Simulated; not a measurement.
## InAs (F-43m): energy less the reference against strain, fitted and tested on a withheld row

The database entry behind the starting cell differs from later determinations by our own check (about 0.4 % short), so it need not match the best structure at ambient conditions.

System: InAs (F-43m), 1 As and 1 In in the cell. From the study “InAs (F-43m) under biaxial strain in the (001) plane”.

Method: DFT r2SCAN, scalar-relativistic, plane waves, PAW; PAW set soft_1. Settings shared by all rows: cutoff 500 eV, Gaussian occupations, smearing width 0.01 eV. The PAW files were made for PBE; the program adapts parts of them to the functional of the run, but their partial waves stay those of PBE, an approximation that was not tested in this session. Only the zone centre was solved, so an instability at another wavevector cannot show here. The k mesh is shifted off Γ, so the gap on the mesh misses a band edge that lies there. The shift also lowers the symmetry that the program can use, which splits degenerate modes slightly; labels are left out.

Stress is positive in compression; energies are extrapolated to zero smearing, and E0 is that at rest; the edges not held and the atoms are relaxed in each cell; all runs use 12×12×12 k points and Gaussian smearing of 0.01 eV.

Results; the value marked ? is withheld:

```
strain (%)  energy less the reference (meV/atom)
        -4                                 24.49
        -3                                 13.48
        -2                                     ?
        -1                                  1.43
         0                                  0.00
         1                                  1.36
         2                                  5.34
         3                                 11.74
         4                                 20.39
```

What energy less the reference should the row at strain = -2 % hold? Fit a suitable law to the other rows.

**Law.** Counted from rest, the energy starts with the square of the strain, and a cubic term holds the first anharmonic part. In symbols, E = c2 x² + c3 x³, x in %, with energy less the reference in meV/atom.

**Fit.** Least squares on 7 rows gives c2 = 1.4021 and c3 = -0.03207.

```
strain (%)  computed     fit  computed − fit
        -4     24.49  24.486           0.004
        -3     13.48  13.485          -0.005
        -1      1.43   1.434          -0.004
         1      1.36   1.370          -0.010
         2      5.34   5.352          -0.012
         3     11.74  11.753          -0.013
         4     20.39  20.381           0.009
```

The cubic term is negative, so stretching costs less than compression of the same size.

**Prediction.** At strain = -2 % the law predicts 5.865 meV/atom. The computed value is 5.86 meV/atom, within one unit of its last digit of the prediction. The row lies between fitted rows, so this is an interpolation. The miss is of the size of the rounding of the printed values.

Measured cost of this study's runs, whether or not they are used above (r2SCAN, InAs, 2 atoms, cutoff 500 eV), all on 4 threads of Arm Neoverse V2, shared host:

| run | k-mesh | runs | wall time |
| --- | --- | --- | --- |
| cell relaxation | 10×10×10 | 1 | 15 s |
| cell relaxation | 12×12×12 | 9 | 23 s to 2 min each |
| DFPT phonons | 12×12×12 | 9 | 2 to 6.8 min each |

[Logs are printed without paths, hosts, clocks, repeated set-up lines and the standing remarks that a program may print on its own settings, such as how far it seeks lower states.]

[Hosts, paths, dates, database ids (printed as entryN), source tags and the programs' standing remarks are cut or masked in the printed files.]
